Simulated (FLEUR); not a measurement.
# Calculated records

**EuS: parallel and opposed starts**

Symmetry: Fm-3m, No. 225, cubic system. Conventional cell: a = 5.957 Å, b = 5.957 Å, c = 5.957 Å, α = 90.00°, β = 90.00°, γ = 90.00°. Nearest to Eu lie 6 S at 2.98 Å. Nearest to S lie 6 Eu at 2.98 Å. Farther neighbours and most contacts between anions are not listed.

```
Eu S
1.0
     0.00000    2.97850    2.97850
     2.97850    0.00000    2.97850
     2.97850    2.97850    0.00000
Eu S
1 1
Direct
  0.00000 0.00000 0.00000
  0.50000 0.50000 0.50000
```

| Quantity | Value |
| --- | --- |
| method | PBE with U = 6 eV on Eu f; all-electron FLAPW, Dirac cores, scalar-relativistic bands |
| program | FLEUR MaX-R8.1 |
| settings of one run | kmax 3.6 1/bohr, gmax 10.8 1/bohr, muffin tin radii Eu: 2.8, S: 2.17 bohr, lmax Eu: [10, 8], S: [8, 6], hist occupations, smearing width 0.05 eV, mixer Anderson, mixing 0.05, max iterations 120, stop 0.0001 me/bohr³, collinear spin, 8×8×8 k-mesh, double counting FLL, mesh matched on, seeded occupations whole cubic f orbitals, Hund's first rule, starting moments 7 0 μB |
| cost | 4 runs, 3.8 min in all on 4 MPI ranks of Intel Xeon Platinum 8488C (Sapphire Rapids), shared host (the runs of this entry) |
| notes | The database entry behind the starting cell differs from later determinations by our own check (0.1 to 0.3 % short, probably kX units). The run is spin-polarised, with a total moment of 7.00 μB a cell. This is the lowest of 4 finished starts, no proof of the ground state. |
| lowest state found | ferromagnetic (initial ferro +) |
| largest site spin moment | 6.94 μB |
| next finished state | antiferromagnetic, 2.23 meV a seeded atom higher |
| spinless run over the lowest (under a U no clean measure of the moments) | 8438 meV a seeded atom |

The lowest state found is ferromagnetic, reached from the start ferro +, with moments up to 6.94 μB. The two lowest states lie so close that the mesh, the functional or spin–orbit coupling could swap them.

[Logs and program files are shortened in this print: banners, set-up blocks, solver, clock and traceback lines can be left out without a mark of their own.]

[Logs are printed without paths, hosts, clocks, repeated set-up lines and the standing remarks that a program may print on its own settings, such as how far it seeks lower states.]

[Hosts, paths, dates, database ids (printed as entryN), source tags and the programs' standing remarks are cut or masked in the printed files.]

[Where a cell is said to come from a database of computed structures, the database is the Materials Project.]
